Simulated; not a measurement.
# BaIrO3 (Pm-3m): following an unstable mode, part 2 of 3

Aim: this structure of BaIrO3 (Pm-3m) is to be tested for unstable modes, and one is followed downhill.

DFT PBEsol, scalar-relativistic, plane waves, PAW; PAW set soft_1.

So far, highest frequency on the path or at a solved wavevector (cm⁻¹): step 2 (phonons on a q mesh) 719. Also lowest frequency on the path (cm⁻¹): step 2 -191.

## (4) The mode frozen in, largest atomic shift 0.32 Å

The atoms are moved along the unstable eigenvector, the largest shift by 0.32 Å, with the cell fixed.

The input, input.yaml:

```yaml
crystal:
  lattice:
    - [4.0010295742, 4.0010295742, 0.0]
    - [4.0010295742, 0.0, 4.0010295742]
    - [4.0010295742, 0.0, -4.0010295742]
  atoms:
    - { symbol: Ba, position: [0.5, 0.25, 0.75] }
    - { symbol: Ba, position: [0.5, 0.75, 0.25] }
    - { symbol: Ir, position: [0.0, 0.0, 0.0] }
    - { symbol: Ir, position: [0.0, 0.5, 0.5] }
    - { symbol: O, position: [0.0, 0.2217230071, 0.2782769929] }
    - { symbol: O, position: [0.0, 0.7782769929, 0.7217230071] }
    - { symbol: O, position: [0.5, 0.7782769929, 0.7217230071] }
    - { symbol: O, position: [0.5, 0.2217230071, 0.2782769929] }
    - { symbol: O, position: [-0.0565539859, 0.3065539859, 0.8065539859] }
    - { symbol: O, position: [0.0565539859, 0.6934460141, 0.1934460141] }
kpoints:
  mp_grid: { grid: [10, 10, 10] }
hamiltonian:
  xc: pbesol
  pseudopotentials: { kind: paw, paw: { folder: soft_1 }, xc_functional: pbe }
scf:
  occupations: { method: methfessel_paxton, width: 0.2 }
output:
  forces: true
  stress: true
  eigenvalues: true
```

Started as:

```console
dft run input.yaml --threads 4 --pin off --max-ram 10240MiB --backend cpu --events-out ev --progress --plain --runs-dir out
```

Numbers of over 12 decimals in the logs are rounded to 6 here.

The log of the run:

```text
[...]
Crystal: 10 atoms, lattice volume = 128.099 Å³
Basis set: ecut = 420 eV, 2445 PW (Γ), exchange–correlation on 80×80×80 points (8 copies of the dense FFT grid, shifted against one another)
Bands: 55, of which v1, the nominal top of the filled ones, is band 45 counted from 1 (44 counted from 0)
Symmetry: 8 space group operations
[...]
k-points: 171 of 1000
[...]
k-point 0: bands = [... 41 lower, 11.5075, 11.7341, 13.2647, 13.4607, 14.4882, 14.6093, 14.8279, 17.4072, ... 6 higher]
  k-point 1: bands = [... 41 lower, 11.6304, 11.7383, 13.4602, 13.6619, 14.4261, 14.5727, 14.7999, 17.5211, ... 6 higher]
  k-point 2: bands = [... 41 lower, 11.8278, 11.9124, 13.8368, 14.0030, 14.2427, 14.6158, 14.8064, 17.8465, ... 6 higher]
  k-point 170: bands = [... 41 lower, 12.8926, 13.3937, 13.4684, 13.6795, 13.7144, 14.5454, 14.6952, 17.1708, ... 6 higher]
[key lines of the parts left out:]
SCF converged after 9 iterations
Free energy (F): -38692.222340 eV
Fermi energy:    13.746125 eV
P = ⅓ Tr σ = 0.7116 GPa (7.116 kbar)
```

Elapsed: 13 s, on 4 threads of Intel Xeon Platinum 8559C (Emerald Rapids), shared host; peak memory 1.1 GiB.

Numbers from this step:

```
pressure                         : 0.7116 GPa
energy from the undistorted cell : -19.19 meV/atom
```

The energy, extrapolated to zero smearing, is -19.19 meV/atom against the undistorted cell.

The run ends at a pressure of 0.71 GPa, with forces up to 0.23 eV/Å.

## (5) Energy along the mode, all amplitudes (two of the runs are shown above)

An imaginary frequency means negative curvature, so the energy should fall and then rise again as anharmonic terms take over.

Numbers from this step:

```
depth at the lowest point sampled  : 19.19 meV/atom
largest atomic shift at that point : 0.32 Å
```

The energy from the parent by largest atomic shift:

```
largest atomic shift (Å)  energy from the parent (meV/atom)
                   0.000                                  0
                   0.040                              -0.69
                   0.080                              -2.66
                   0.140                              -7.41
                   0.220                              -14.7
                   0.320                              -19.2
                   0.450                              -2.48
                   0.600                               76.2
```

Displacement at unit largest shift by atom:

```csv
atom,x (Å),y (Å),z (Å),size
Ba1,0.000,0.000,0.000,0.000
Ba2,0.000,0.000,0.000,0.000
Ir3,0.000,0.000,0.000,0.000
Ir4,0.000,0.000,0.000,0.000
O5,0.000,0.000,-0.707,0.707
O6,0.000,0.000,0.707,0.707
O7,0.000,0.000,0.707,0.707
O8,0.000,0.000,-0.707,0.707
O9,0.707,-0.707,0.000,1.000
O10,-0.707,0.707,0.000,1.000
```

The lowest of the steps tried is at 0.32 Å, 19.2 meV/atom below the parent; the bottom of the well need not coincide with a step.

## (6) Relaxation from the frozen mode

Starting from the lowest point found, all atoms and the cell are let go, so that strain and other modes of the same symmetry can join in.

Edit input.yaml of step 4 so:

```diff
@@ -27 +27,6 @@
   eigenvalues: true
+relax:
+  adjacent_minimum: "off"
+  f_tol: 0.002
+  max_steps: 120
+  cell: { stress_tol: 0.03 }
```

The log of the run:

```text
[...]
Crystal: 10 atoms, lattice volume = 128.099 Å³
Basis set: ecut = 420 eV, 2445 PW (Γ), exchange–correlation on 80×80×80 points (8 copies of the dense FFT grid, shifted against one another)
Bands: 55, of which v1, the nominal top of the filled ones, is band 45 counted from 1 (44 counted from 0)
Symmetry: 8 space group operations
[...]
k-points: 171 of 1000
[...]
SCF iter   1: F=—  HF=-38695.819540 eV  |F-HF|=—  |Δ(HF+E_count)|=         —  Δρ=8.85e-2  dr2=1.13e1  ethr=3.10e-3  ⟨swp⟩=9.6  Hψ=42055  notcnv=0
[...]
SCF iter   9: F=-38692.222340 eV  HF=-38692.222340 eV  |F-HF|=5.41e-9  |Δ(HF+E_count)|=   1.91e-7  S|Δr|=    0.00e0  Δρ=6.94e-6  dr2=4.40e-8  ethr=1.11e-10  ⟨swp⟩=12.5  Hψ=50517  notcnv=0
SCF 1 converged in 9 iterations: F = -38692.222340 eV  dr2 = 4.40e-8
[...]
relax step   1: F+E_penalty+E_count = -38692.22233989 eV  Δ(F+E_penalty+E_count) = +0.000e0 eV  max|allowed force component| = 1.642e-1 eV/Å  Δτ_max = 0.0000 Å  P = +0.712 GPa  Ω = 128.099 Å³  (9 SCF iters, dr2 threshold 1.00e-7 eV, accepted)
Crystal: 10 atoms, lattice volume = 128.466 Å³
Basis set: ecut = 420 eV, 2541 PW (Γ), exchange–correlation on 80×80×80 points (8 copies of the dense FFT grid, shifted against one another)
[...]
iter 1 solved again at ethr=2.02e-5 eV; its pass at ethr=3.10e-3 eV (dr2=1.82e-2 eV) is discarded
[...]
SCF iter   6: F=-38692.234481 eV  HF=-38692.234481 eV  |F-HF|=4.06e-8  |Δ(HF+E_count)|=   9.14e-7  S|Δr|=    0.00e0  Δρ=1.61e-5  dr2=3.69e-7  ethr=1.11e-9  ⟨swp⟩=7.3  Hψ=38969  notcnv=0
SCF 2 converged in 6 iterations: F = -38692.234481 eV  dr2 = 3.69e-7
relax step   2: F+E_penalty+E_count = -38692.23448101 eV  Δ(F+E_penalty+E_count) = -1.214e-2 eV  max|allowed force component| = 1.616e-1 eV/Å  Δτ_max = 0.0273 Å  P = +0.114 GPa  Ω = 128.466 Å³  energy of the carried Pulay correction = -9.234e-4 eV  (6 SCF iters, dr2 threshold 1.00e-6 eV, accepted)
Crystal: 10 atoms, lattice volume = 128.560 Å³
[...]
SCF iter   6: F=-38692.244066 eV  HF=-38692.244066 eV  |F-HF|=1.49e-8  |Δ(HF+E_count)|=   1.75e-6  S|Δr|=    0.00e0  Δρ=1.45e-5  dr2=3.44e-7  ethr=1.11e-9  ⟨swp⟩=7.3  Hψ=39073  notcnv=0
SCF 3 converged in 6 iterations: F = -38692.244066 eV  dr2 = 3.44e-7
relax step   3: F+E_penalty+E_count = -38692.24406579 eV  Δ(F+E_penalty+E_count) = -9.585e-3 eV  max|allowed force component| = 2.984e-2 eV/Å  Δτ_max = 0.0262 Å  P = -0.039 GPa  Ω = 128.560 Å³  energy of the carried Pulay correction = -1.159e-3 eV  (6 SCF iters, dr2 threshold 1.00e-6 eV, accepted)
[...]
relax step   4: F+E_penalty+E_count = -38692.24480599 eV  Δ(F+E_penalty+E_count) = -7.402e-4 eV  max|allowed force component| = 1.664e-2 eV/Å  Δτ_max = 0.0065 Å  P = +0.005 GPa  Ω = 128.548 Å³  energy of the carried Pulay correction = -1.129e-3 eV  (6 SCF iters, dr2 threshold 5.57e-8 eV, accepted)
[...]
relax step   5: F+E_penalty+E_count = -38692.24476104 eV  Δ(F+E_penalty+E_count) = +4.495e-5 eV  max|allowed force component| = 2.063e-2 eV/Å  Δτ_max = 0.0115 Å  P = +0.064 GPa  Ω = 128.522 Å³  energy of the carried Pulay correction = -1.064e-3 eV  (6 SCF iters, dr2 threshold 2.21e-8 eV, rejected (line search))
[...]
relax step   6: F+E_penalty+E_count = -38692.24505132 eV  Δ(F+E_penalty+E_count) = -2.453e-4 eV  max|allowed force component| = 3.804e-4 eV/Å  Δτ_max = 0.0051 Å  P = +0.001 GPa  Ω = 128.556 Å³  energy of the carried Pulay correction = -1.150e-3 eV  (9 SCF iters, accepted)
[...]
relax step   7: F+E_penalty+E_count = -38692.24620672 eV  Δ(F+E_penalty+E_count) = -1.155e-3 eV  max|allowed force component| = 3.189e-4 eV/Å  Δτ_max = 0.0000 Å  P = +0.012 GPa  Ω = 128.556 Å³  stress off target by 4.71e-2 GPa  SCF on the basis re-selected at this cell (its energy is not comparable with the rows above)  (5 SCF iters)
[...]
relax step   8: F+E_penalty+E_count = -38692.24620197 eV  Δ(F+E_penalty+E_count) = +4.746e-6 eV  max|allowed force component| = 4.713e-4 eV/Å  Δτ_max = 0.0003 Å  P = +0.002 GPa  Ω = 128.562 Å³  energy of the carried Pulay correction = -9.669e-6 eV  (5 SCF iters, dr2 threshold 5.55e-9 eV, accepted)
[...]
SCF iter   1: F=—  HF=-38692.246211 eV  |F-HF|=—  |Δ(HF+E_count)|=         —  Δρ=7.59e-6  dr2=4.01e-9  ethr=2.00e-7  ⟨swp⟩=3.0  Hψ=61858  notcnv=0
eigensolver tolerance schedule: the retry pair's looser diagonalisation over-reported the residual by 44933.38 of it (diagonalisation noise at an unbounded share of the residual, at the tolerance the schedule requests for it); recorded, not acted on — ethr = c·dr2/N_el stays at c = 1.0e-1
[...]
SCF iter   2: F=—  HF=-38692.246214 eV  |F-HF|=—  |Δ(HF+E_count)|=   2.45e-6  S|Δr|=    0.00e0  Δρ=3.88e-6  dr2=1.61e-9  ethr=4.46e-12  ⟨swp⟩=3.5  Hψ=22977  notcnv=0
[...]
SCF iter   5: F=-38692.246214 eV  HF=-38692.246214 eV  |F-HF|=0.00e0  |Δ(HF+E_count)|=  1.09e-10  S|Δr|=    0.00e0  Δρ=4.74e-8  dr2=2.93e-12  ethr=1.00e-12  ⟨swp⟩=6.4  Hψ=36185  notcnv=0
SCF 9 converged in 5 iterations: F = -38692.246214 eV  dr2 = 2.93e-12
relax step   9: F+E_penalty+E_count = -38692.24621378 eV  Δ(F+E_penalty+E_count) = -1.181e-5 eV  max|allowed force component| = 4.755e-4 eV/Å  Δτ_max = 0.0000 Å  P = +0.002 GPa  Ω = 128.562 Å³  stress off target by 6.12e-3 GPa  SCF on the basis re-selected at this cell (its energy is not comparable with the rows above)  (5 SCF iters)
[...]
SCF converged after 5 iterations
[...]
Free energy (F): -38692.246214 eV
[...]
Internal energy: -38692.235136 eV  (E = F + TS)
E sigma→0 (E₀):  -38692.243444 eV
Entropy (-TS):   -0.011077 eV (-1.108 meV/atom)
Fermi energy:    13.652797 eV
[...]
--- Forces (eV/Å), atoms counted from 1 ---
  atom   1  Ba    -0.00014289     0.00014289     0.00000000
  atom   2  Ba     0.00014289    -0.00014289     0.00000000
  atom   3  Ir     0.00000000     0.00000000    -0.00000000
  atom   4  Ir     0.00000000     0.00000000     0.00000000
  atom   5  O     -0.00000000     0.00000000    -0.00047554
  atom   6  O      0.00000000     0.00000000     0.00047554
  atom   7  O      0.00000000     0.00000000     0.00047554
  atom   8  O      0.00000000     0.00000000    -0.00047554
  atom   9  O     -0.00038784     0.00038784     0.00000000
  atom  10  O      0.00038784    -0.00038784     0.00000000
  max |Σ_I F_I| component: 5.42e-20 eV/Å
--- Stress (GPa, compression-positive) ---
       -0.000160       0.000766       0.000000
        0.000766      -0.000160       0.000000
        0.000000       0.000000       0.006117
  P = ⅓ Tr σ = 0.0019 GPa (0.019 kbar)
--- Band table (eV; the first three rows and the last of 171) ---
  k-point 0: bands = [... 41 lower, 11.4579, 11.6643, 13.1480, 13.3875, 14.3666, 14.5177, 14.7545, 17.3719, ... 6 higher]
  k-point 1: bands = [... 41 lower, 11.5459, 11.6858, 13.3474, 13.5762, 14.3056, 14.4869, 14.7265, 17.4808, ... 6 higher]
  k-point 2: bands = [... 41 lower, 11.7554, 11.8600, 13.7330, 13.8881, 14.1247, 14.5450, 14.7289, 17.7939, ... 6 higher]
  k-point 170: bands = [... 41 lower, 12.8324, 13.2389, 13.3267, 13.5750, 13.6172, 14.4978, 14.6444, 17.0570, ... 6 higher]
--- Relaxed structure (7 steps of the walk, 6 accepted, 2 SCFs on fresh bases) ---
  F+E_penalty+E_count = -38692.24621378 eV   max|allowed force component| = 4.755e-4 eV/Å   (the final SCF, on the basis selected at the relaxed cell)
  cell:  # Å, volume = 128.5618 Å³
    - [3.972456, 3.972456, 0.0]
    - [4.006883, -0.034426, 4.004060]
    - [4.006883, -0.034426, -4.004060]
  atoms:
    - { symbol: Ba, position: [0.501233, 0.248767, 0.748767] }
    - { symbol: Ba, position: [0.498767, 0.751233, 0.251233] }
    - { symbol: Ir, position: [0, 0, 0] }
    - { symbol: Ir, position: [0.0, 0.5, 0.5] }
    - { symbol: O, position: [0.0, 0.218122, 0.281878] }
    - { symbol: O, position: [0.0, 0.781878, 0.718122] }
    - { symbol: O, position: [0.5, 0.781878, 0.718122] }
    - { symbol: O, position: [0.500000, 0.218122, 0.281878] }
    - { symbol: O, position: [-0.054708, 0.304708, 0.804708] }
    - { symbol: O, position: [0.054708, 0.695292, 0.195292] }
```

Elapsed: 93 s, on 4 threads; peak memory 1.2 GiB.

Relaxation path:

```csv
step,energy less that of the first step (eV),largest force component (eV/Å),pressure (GPa),volume (Å³)
1,0.0000,0.1642,0.71,128.10
2,-0.0121,0.1616,0.11,128.47
3,-0.0217,0.0298,-0.04,128.56
4,-0.0225,0.0166,0.01,128.55
5,-0.0224,0.0206,0.06,128.52
6,-0.0227,0.0004,0.00,128.56
7*,-0.0239,0.0003,0.01,128.56
8,-0.0239,0.0005,0.00,128.56
9*,-0.0239,0.0005,0.00,128.56
```

Relaxation steps marked * repeat the geometry before them on a plane-wave basis chosen anew for their cell, so energy and pressure can jump there. Relaxation step 5 was tried and not accepted.

Forces are held to the 8 operations that the run works with; a distortion that breaks them can't arise in this run.

| conventional cell, symmetrised | before | after | change |
| --- | --- | --- | --- |
| a (Å) | 5.658 | 5.618 | -0.7 % |
| b (Å) | 8.002 | 8.008 | +0.1 % |
| c (Å) | 5.658 | 5.715 | +1.0 % |
| volume (Å³/atom) | 12.81 | 12.86 | +0.4 % |

The atoms that moved most (Å, as changes of fractional coordinates times the final cell):

```
atom      dx      dy      dz  length
  O5   0.000   0.000  -0.029   0.029
  O8   0.000   0.000  -0.029   0.029
  O7   0.000   0.000   0.029   0.029
  O6   0.000   0.000   0.029   0.029
 O10   0.007  -0.007   0.000   0.011
  O9  -0.007   0.007   0.000   0.011
 Ba2   0.005  -0.005   0.000   0.007
 Ba1  -0.005   0.005   0.000   0.007
```

The relaxed structure:

```cif
data_structure
_symmetry_space_group_name_H-M 'P 1'
_symmetry_Int_Tables_number 1
_cell_length_a 5.6179
_cell_length_b 5.6647
_cell_length_c 5.6647
_cell_angle_alpha 89.958
_cell_angle_beta 60.273
_cell_angle_gamma 60.273
_cell_volume 128.56
loop_
_atom_site_label
_atom_site_type_symbol
_atom_site_fract_x
_atom_site_fract_y
_atom_site_fract_z
_atom_site_occupancy
Ba1 Ba 0.50123 0.24877 0.74877 1
Ba2 Ba 0.49877 0.75123 0.25123 1
Ir3 Ir 0.00000 0.00000 0.00000 1
Ir4 Ir 0.00000 0.50000 0.50000 1
O5 O 0.00000 0.21812 0.28188 1
O6 O 0.00000 0.78188 0.71812 1
O7 O 0.50000 0.78188 0.71812 1
O8 O 0.50000 0.21812 0.28188 1
O9 O 0.94529 0.30471 0.80471 1
O10 O 0.05471 0.69529 0.19529 1
```

This step gave:

- pressure: 0.001932 GPa
- volume per atom: 12.86 Å³

The distorted start has space group Imma; the relaxation ends in Imma.

## (7) The new phase in its own primitive cell

The relaxed structure is symmetrised, reduced to its primitive cell and relaxed tightly, as its phonons need.

input.yaml, the sections that differ from step 6:

```yaml
crystal:
  lattice:
    - [-2.8089508622, 4.0040604569, 2.8576369744]
    - [2.8089508622, -4.0040604569, 2.8576369744]
    - [2.8089508622, 4.0040604569, -2.8576369744]
  atoms:
    - { symbol: Ba, position: [0.248767125, 0.498767125, 0.75] }
    - { symbol: Ba, position: [0.751232875, 0.501232875, 0.25] }
    - { symbol: Ir, position: [0.0, 0.0, 0.0] }
    - { symbol: Ir, position: [0.5, 0.0, 0.5] }
    - { symbol: O, position: [0.2181218676, 0.5, 0.2181218676] }
    - { symbol: O, position: [0.7818781324, 0.5, 0.7818781324] }
    - { symbol: O, position: [0.7818781324, 0.0, 0.2818781324] }
    - { symbol: O, position: [0.2181218676, 0.0, 0.7181218676] }
    - { symbol: O, position: [0.3047081415, 0.0547081415, 0.25] }
    - { symbol: O, position: [0.6952918585, 0.9452918585, 0.75] }
relax:
  adjacent_minimum: "off"
  f_tol: 0.001
  max_steps: 60
  cell: { stress_tol: 0.01 }
# kpoints, hamiltonian, scf, output: as in step 6
```

The log of the run:

```text
[...]
Crystal: 10 atoms, lattice volume = 128.562 Å³
Basis set: ecut = 420 eV, 2533 PW (Γ), exchange–correlation on 80×80×80 points (8 copies of the dense FFT grid, shifted against one another)
Bands: 55, of which v1, the nominal top of the filled ones, is band 45 counted from 1 (44 counted from 0)
Symmetry: 8 space group operations
[...]
k-points: 171 of 1000
[...]
- { symbol: Ir, position: [0.0, 0.0, 0.0] }
    - { symbol: Ir, position: [0.500000, 0.0, 0.500000] }
    - { symbol: O, position: [0.2181218676, 0.5, 0.2181218676] }
    - { symbol: O, position: [0.781878, 0.5, 0.781878] }
    - { symbol: O, position: [0.781878, 0.0, 0.281878] }
    - { symbol: O, position: [0.218122, -5.551115123125783e-17, 0.718122] }
    - { symbol: O, position: [0.3047081415, 0.054708, 0.250000] }
    - { symbol: O, position: [0.6952918585, 0.945292, 0.75] }
[key lines of the parts left out:]
SCF converged after 6 iterations
Free energy (F): -38692.246214 eV
Fermi energy:    13.652798 eV
P = ⅓ Tr σ = 0.0019 GPa (0.019 kbar)
```

The job ended after 25 s (4 threads; peak memory 1.2 GiB).

Little changed from the start: no atom moved by 0.005 Å and no cell edge by 0.1 %.

The largest force component left is 0.55 meV/Å and the pressure is 0.002 GPa, within the tolerances set. The cell now holds 12.86 Å³/atom.

(Part 2 of 3 ends here.)

[Logs are printed without paths, hosts, clocks, repeated set-up lines and the standing remarks that a program may print on its own settings, such as how far it seeks lower states.]

[Hosts, paths, dates, database ids (printed as entryN), source tags and the programs' standing remarks are cut or masked in the printed files.]
